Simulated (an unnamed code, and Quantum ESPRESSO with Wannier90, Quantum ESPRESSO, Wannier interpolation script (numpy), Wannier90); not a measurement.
**Ta: Hall conductivities by two programs**

Aim: run one cell of Ta through two programs and see how far the Hall conductivities agree.

Calculated with the unnamed code, and Quantum ESPRESSO with Wannier90; PBE, plane waves, spinors with spin–orbit coupling; Wannier interpolation.

Report form: the programs' logs are mostly left out.

## 1. The structure

Symmetry: Im-3m, No. 229, cubic system. Conventional cell: a = 3.303 Å, b = 3.303 Å, c = 3.303 Å, α = 90.00°, β = 90.00°, γ = 90.00°. Nearest to Ta lie 8 Ta at 2.86 Å.

The cell is taken from the Crystallography Open Database. 

## 2. SCF on spinors, the unnamed code

A spin Hall current needs spin–orbit coupling here, so the states are spinors from the start. The run fixes the density and the energy scale for the windows of the Wannier step. A path through the zone is solved too, as a test for the model.

Input file input.yaml:

```yaml
crystal:
  lattice:
    - [-1.65128, 1.65128, 1.65128]
    - [1.65128, -1.65128, 1.65128]
    - [1.65128, 1.65128, -1.65128]
  atoms:
    - { symbol: Ta, position: [0.0, 0.0, 0.0] }
kpoints:
  mp_grid: { grid: [9, 9, 9] }
  band_path:
    path:
      - [0.0, 0.0, 0.0]
      - [0.5, -0.5, 0.5]
      - [0.0, 0.0, 0.5]
      - [0.0, 0.0, 0.0]
      - [0.25, 0.25, 0.25]
      - [0.5, -0.5, 0.5]
    npoints: 15
scf:
  occupations: { method: fermi_dirac, width: 0.05 }
  n_extra_bands: 15
  max_iter: 120
hamiltonian:
  xc: pbe
magnetization:
  noncollinear: true
  spin_orbit: true
output:
  write_bands: true
  eigenvalues: true
checkpoint:
  write: ck
```

Run with:

```bash
dft run input.yaml --threads 2 --pin off --max-ram 6144MiB --backend cpu --events-out ev --progress --plain --runs-dir out
```

Wall time 1.7 s (2 threads of Intel Xeon 6975P-C (Granite Rapids), shared host); peak memory 0.37 GiB; 3 s of CPU time.

This step gave:

```
Fermi energy : 18.67 eV
```

The run, held to time reversal, converged; its Fermi energy lies at 18.67 eV on this program's zero.

## 3. Overlaps and projections

The dense sums are done on a tight-binding model made from this coarse mesh. The frozen window covers the Fermi energy, where the model has to be best; the outer window reaches high to give the trial orbitals states to project on.

Trial orbitals: Ta 6s, Ta 6p and Ta 5d (18 spinor functions). The windows are counted from the Fermi energy of the run before: outer to 36.2 eV above it, frozen to 3.0 eV.

input.yaml, the sections that differ from step 2:

```yaml
kpoints:
  mp_grid: { grid: [9, 9, 9] }
checkpoint:
  read: ck
output:
  wannier:
    kmesh: [6, 6, 6]
    projections:
      - { species: Ta, l: s, shell: 6 }
      - { species: Ta, l: p, shell: 6 }
      - { species: Ta, l: d, shell: 5 }
    seedname: w
    disentanglement:
      window: [10.6, 54.88]
      frozen_window: [10.6, 21.67]
      conv_tol: 1.0e-07
      mix: 0.5
    minimise: true
    conv_tol: 1.0e-05
    max_iter: 1500
    write_tb: true
# crystal, scf, hamiltonian, magnetization: as in step 2
```

It took 10 s on 2 threads; peak memory 0.73 GiB.

Numbers from this step:

* gauge-invariant spread: 18.59 Å²
* total spread: 22.49 Å²
* line searches of the spread: 37
* subspace iterations: 78
* mean miss of frozen states between mesh points: 0.006806 eV

## 4. Berry-phase sums

The spin Berry curvature peaks sharply where spin–orbit coupling splits states near the Fermi energy, so the sum is repeated on finer meshes, and a temperature smooths the occupation step.

A script picks the subspace from the projections, lowers the spread by a short descent, and takes spin and orbital operators from the orthonormalised projections. Pairs of states closer than 0.02 eV are damped in the spin and orbital sums (the key broadening serves the optics alone). Meshes are rounded to multiples of the Wannier mesh, and the results are averaged over the point group, which imposes its zeros and equalities. The tops of the windows are set anew from the energies on the Wannier mesh. 

Input file berry.in:

```
seed = w
model = projections
fermi_energy = 18.66979
temperature = 100
threads = 2
electrons = 5
meshes = 42 42 42  90 90 90  132 132 132
reduce_mesh = true
outer_window = 10.6 54.13
frozen_window = 10.6 21.67
subspace_iterations = 15
spread_steps = 150
start = atomic
broadening = 0.05
bands_file = bands.tsv
path = 0 0 0  0.5 -0.5 0.5  0 0 0.5  0 0 0  0.25 0.25 0.25  0.5 -0.5 0.5
check_window = 1.5
```

Run with:

```bash
python berry.py berry.in
```

It took 48 s on 2 threads; peak memory 0.42 GiB.

Counting electrons on the dense mesh moves the Fermi energy by -70 meV from the typed one; the mesh and smearing of the self-consistent run and the miss of the model all enter. All sums of the script use the moved value.

The model follows the run's bands within 1.5 eV of the Fermi energy to 15 meV r.m.s. and 58 meV at worst, inside the 50 and 400 meV that were set as limits.

On the meshes from coarse to fine the spin Hall component z:xy at 100 K reads -133, -134 and -133 (hbar/e) S/cm. The last step changes it by about 1 %, so at the Fermi energy the sum has settled for this model.

T = 100 K, mesh [132, 132, 132]. The spin Hall conductivity, z:xy = x:yz = y:zx by shift of the Fermi energy, zero at the neutral filling:

```
shift of the Fermi energy (eV)  spin Hall conductivity, z:xy = x:yz = y:zx ((hbar/e) S/cm)
                         -1.50                                                         542
                         -1.35                                                         435
                         -1.20                                                        44.4
                         -1.05                                                        -236
                         -0.95                                                        -294
                         -0.80                                                        -296
                         -0.65                                                        -341
                         -0.50                                                        -507
                         -0.35                                                        -246
                         -0.20                                                        -122
                         -0.05                                                        -124
                          0.00                                                        -133
                          0.05                                                        -144
                          0.20                                                        -204
                          0.35                                                        -311
                          0.50                                                        -489
                          0.65                                                        -766
                          0.80                                                        -916
                          0.95                                                       -1019
                          1.05                                                       -1077
                          1.20                                                       -1030
                          1.35                                                        -976
                          1.50                                                        -937
```

## 5. The state with spin–orbit coupling, Quantum ESPRESSO

The second program starts from the same cell.

Input file scf.in:

```
&control
  calculation = 'scf', prefix = 'w', outdir = './tmp', pseudo_dir = './pseudo'
/
&system
  ibrav = 0, nat = 1, ntyp = 1
  ecutwfc = 49
  occupations = 'smearing', smearing = 'gauss', degauss = 0.009996
  nbnd = 29
  noncolin = .true., lspinorb = .true.
/
&electrons
  conv_thr = 1e-09, mixing_beta = 0.1, mixing_mode = 'plain', electron_maxstep = 100
/
CELL_PARAMETERS angstrom
 -1.65128000 1.65128000 1.65128000
 1.65128000 -1.65128000 1.65128000
 1.65128000 1.65128000 -1.65128000
ATOMIC_SPECIES
 Ta 1.0 Ta.upf
ATOMIC_POSITIONS crystal
 Ta 0.00000000 0.00000000 0.00000000
K_POINTS automatic
 9 9 9 0 0 0
```

Run with:

```bash
OMP_NUM_THREADS=1 mpirun -n 2 pw.x -nk 2 -in scf.in > scf.out
```

This step gave:

* Fermi energy: 18.49 eV

The run, held to time reversal, converged; its Fermi energy lies at 18.49 eV on this program's zero.

## 6. Non-self-consistent run

This interface needs every point of a uniform mesh, without symmetry, and many empty states for the outer window.

Input file nscf.in:

```
&control
  calculation = 'nscf', prefix = 'w', outdir = './tmp', pseudo_dir = './pseudo', verbosity = 'low'
/
&system
  ibrav = 0, nat = 1, ntyp = 1
  ecutwfc = 49
  occupations = 'smearing', smearing = 'gauss', degauss = 0.009996
  nbnd = 46
  noncolin = .true., lspinorb = .true.
  nosym = .true., noinv = .true.
/
&electrons
  conv_thr = 1e-09, mixing_beta = 0.1, mixing_mode = 'plain', electron_maxstep = 100, diago_full_acc = .true.
/
CELL_PARAMETERS angstrom
 -1.65128000 1.65128000 1.65128000
 1.65128000 -1.65128000 1.65128000
 1.65128000 1.65128000 -1.65128000
ATOMIC_SPECIES
 Ta 1.0 Ta.upf
ATOMIC_POSITIONS crystal
 Ta 0.00000000 0.00000000 0.00000000
K_POINTS crystal
216
 0.0000000000 0.0000000000 0.0000000000 0.00462963
 0.0000000000 0.0000000000 0.1666666667 0.00462963
 0.0000000000 0.0000000000 0.3333333333 0.00462963
 ... (the rest of the uniform mesh)
```

Run with:

```bash
OMP_NUM_THREADS=1 mpirun -n 2 pw.x -nk 2 -in nscf.in > nscf.out
```

## 7. Overlaps, projections and spin matrices

Overlaps between neighbouring points give spreads and the position operator; the spin matrices serve the spin current.

Input file pw2wan.in:

```
&inputpp
  outdir = './tmp', prefix = 'w', seedname = 'w'
  write_mmn = .true., write_amn = .true., write_spn = .true., spn_formatted = .true.
/
```

Run with:

```bash
OMP_NUM_THREADS=1 mpirun -n 2 pw2wannier90.x -in pw2wan.in > pw2wannier90.out
```

## 8. Wannier90

The subspace is chosen for smoothness across the zone with the frozen states kept; with no localisation steps the functions are the projections of the trial orbitals on that subspace.

Input file w.win:

```
num_wann = 18
num_bands = 38
exclude_bands = 1-8
dis_win_max = 58.65
dis_froz_max = 21.49
dis_num_iter = 100
dis_conv_tol = 1e-7
dis_mix_ratio = 0.8
num_iter = 0
conv_tol = 1e-6
conv_window = 4
num_print_cycles = 50
guiding_centres = true
spinors = true
spn_formatted = true
write_u_matrices = true
begin projections
f=0.000000,0.000000,0.000000:s;p;d
end projections
begin unit_cell_cart
ang
 -1.65128000 1.65128000 1.65128000
 1.65128000 -1.65128000 1.65128000
 1.65128000 1.65128000 -1.65128000
end unit_cell_cart
begin atoms_frac
Ta 0.00000000 0.00000000 0.00000000
end atoms_frac
mp_grid = 6 6 6
begin kpoints
 0.0000000000 0.0000000000 0.0000000000
 0.0000000000 0.0000000000 0.1666666667
 0.0000000000 0.0000000000 0.3333333333
 ... (the rest of the uniform mesh)
end kpoints
```

Run with:

```bash
OMP_NUM_THREADS=1 mpirun -n 2 wannier90.x w > wannier90.out
```

This step gave:

```
gauge-invariant spread : 17.96 Å²
diagonal spread        : 0.003705 Å²
off-diagonal spread    : 12.87 Å²
total spread           : 30.83 Å²
```

Interpolated by postw90 (geninterp) along a path through the zone, the model misses the run's bands near the Fermi energy by 18 meV r.m.s. (58 meV at most).

## 9. Berry-phase sums

The same sums are made on Wannier90's model.

A script takes Wannier90's subspace and gauge as they are, with no iterations of its own, and reads the exact spin matrices. Pairs of states closer than 0.02 eV are damped in the spin and orbital sums (the key broadening serves the optics alone). Meshes are rounded to multiples of the Wannier mesh, and the results are averaged over the point group, which imposes its zeros and equalities. 

Input file berry.in:

```
seed = w
model = wannier90
reduce_mesh = true
fermi_energy = 18.48534
temperature = 100
threads = 2
electrons = 5
meshes = 42 42 42  90 90 90  132 132 132
outer_window = 10.36 58.65
frozen_window = 10.36 21.49
broadening = 0.1
```

Run with:

```bash
python berry.py berry.in
```

Elapsed: 43 s, on 2 threads; peak memory 0.33 GiB.

Counting electrons on the dense mesh moves the Fermi energy by -66 meV from the typed one; the mesh and smearing of the self-consistent run and the miss of the model all enter. All sums of the script use the moved value.

The model follows the run's bands within 1.5 eV of the Fermi energy to 18 meV r.m.s. and 58 meV at worst, inside the 50 and 400 meV that were set as limits.

On the meshes from coarse to fine the spin Hall component z:xy at 100 K reads -118, -119 and -118 (hbar/e) S/cm. The last step changes it by under 1 %, so at the Fermi energy the sum has settled for this model.

## 10. Side by side

Potentials: PAW in the unnamed code, norm-conserving in Quantum ESPRESSO. Cutoffs 420 and 666.7 eV, self-consistent meshes 9×9×9 and 9×9×9, smearing 0.05 and 0.136 eV.

```
                                              quantity  unnamed  Quantum ESPRESSO
                spin Hall conductivity ((hbar/e) S/cm)     -133              -118
miss along the path near the Fermi energy, r.m.s. (eV)  0.01521            0.0176
```

The runs together, line z:xy. Spin Hall conductivity, z:xy against shift of the Fermi energy, zero at the neutral filling; values in (hbar/e) S/cm:

```
shift of the Fermi energy (eV)  unnamed  Quantum ESPRESSO
                         -1.50     542               564
                         -1.40     506               534
                         -1.35     435               445
                         -1.25     152               159
                         -1.20    44.4              43.3
                         -1.10    -169              -175
                         -1.00    -271              -261
                         -0.95    -294              -274
                         -0.85    -292              -282
                         -0.75    -305              -310
                         -0.70    -320              -328
                         -0.60    -404              -422
                         -0.55    -488              -479
                         -0.45    -486              -444
                         -0.35    -246              -220
                         -0.30    -176              -154
                         -0.20    -122              -102
                         -0.10    -119              -102
                         -0.05    -124              -108
                          0.00    -133              -118
                          0.05    -144              -132
                          0.10    -160              -149
                          0.20    -204              -196
                          0.30    -269              -263
                          0.35    -311              -306
                          0.45    -419              -414
                          0.55    -569              -572
                          0.60    -652              -671
                          0.70    -841              -862
                          0.75    -878              -894
                          0.85    -952              -967
                          0.95   -1019             -1035
                          1.00   -1050             -1066
                          1.10   -1072             -1081
                          1.20   -1030             -1034
                          1.25   -1008             -1012
                          1.35    -976              -979
                          1.40    -961              -962
                          1.50    -937              -939
```

## 11. By hand

The volume an atom is 18.01 Å³, and its cube root, d = 2.62 Å, serves as a length scale. One conductance quantum over that length gives (e²/h)/d = 3.874×10⁻⁵ S / 2.62×10⁻⁸ cm = 1479 S/cm. The computed -118 (ħ/e) × S/cm is -0.08 of that. For a sample with a resistivity of 50 μΩ cm (σ = 2×10⁴ S/cm, a value assumed for the example) the spin Hall angle, θ = (2e/ħ) σ_s/σ, would be 2 × -118/20000 = -1.2 %; authors who leave out the factor 2 quote half of that.

## 12. Outcome

| Item | Value |
| --- | --- |
| spin Hall conductivity, the unnamed code | -133 (hbar/e) S/cm |
| spin Hall conductivity, Quantum ESPRESSO | -118 (hbar/e) S/cm |

**Reading.** The spin Hall conductivities, -133 and -118, differ by 11 % of the larger. Along the transition series the intrinsic spin Hall conductivity tends to be negative up to about seven s and d electrons an atom and positive beyond, following the sign of L·S. This crystal has 5, and its sign follows the trend. Over the scan the two curves (z:xy) lie furthest apart at a shift of -0.45 eV (-486 against -444), which is 3.9 % of the larger curve's peak. Both models are summed by one script on like meshes, so this tests the states and the Wannier functions, not the sum. The spin operators differ too: projected for the unnamed code, exact for Quantum ESPRESSO. postw90, at 0 K, on coarse meshes and at the typed Fermi energy (+66 meV from the one used above), gives a spin Hall component z:xy of -64.2 on 24×24×24; sums at 0 K on such meshes scatter, so these are rough checks. Only the intrinsic part is computed; wherever there are carriers, scattering adds side-jump and skew parts of either sign.

[Logs and program files are shortened in this print: banners, set-up blocks, solver, clock and traceback lines can be left out without a mark of their own.]

[Logs are printed without paths, hosts, clocks, repeated set-up lines and the standing remarks that a program may print on its own settings, such as how far it seeks lower states.]

[Hosts, paths, dates, database ids (printed as entryN), source tags and the programs' standing remarks are cut or masked in the printed files.]

[Where a cell is said to come from a database of computed structures, the database is the Materials Project.]

[Lattice constants of own cells that a recipe calls measured were typed without a cited source.]

[This study's Quantum ESPRESSO runs used version 7.5.]
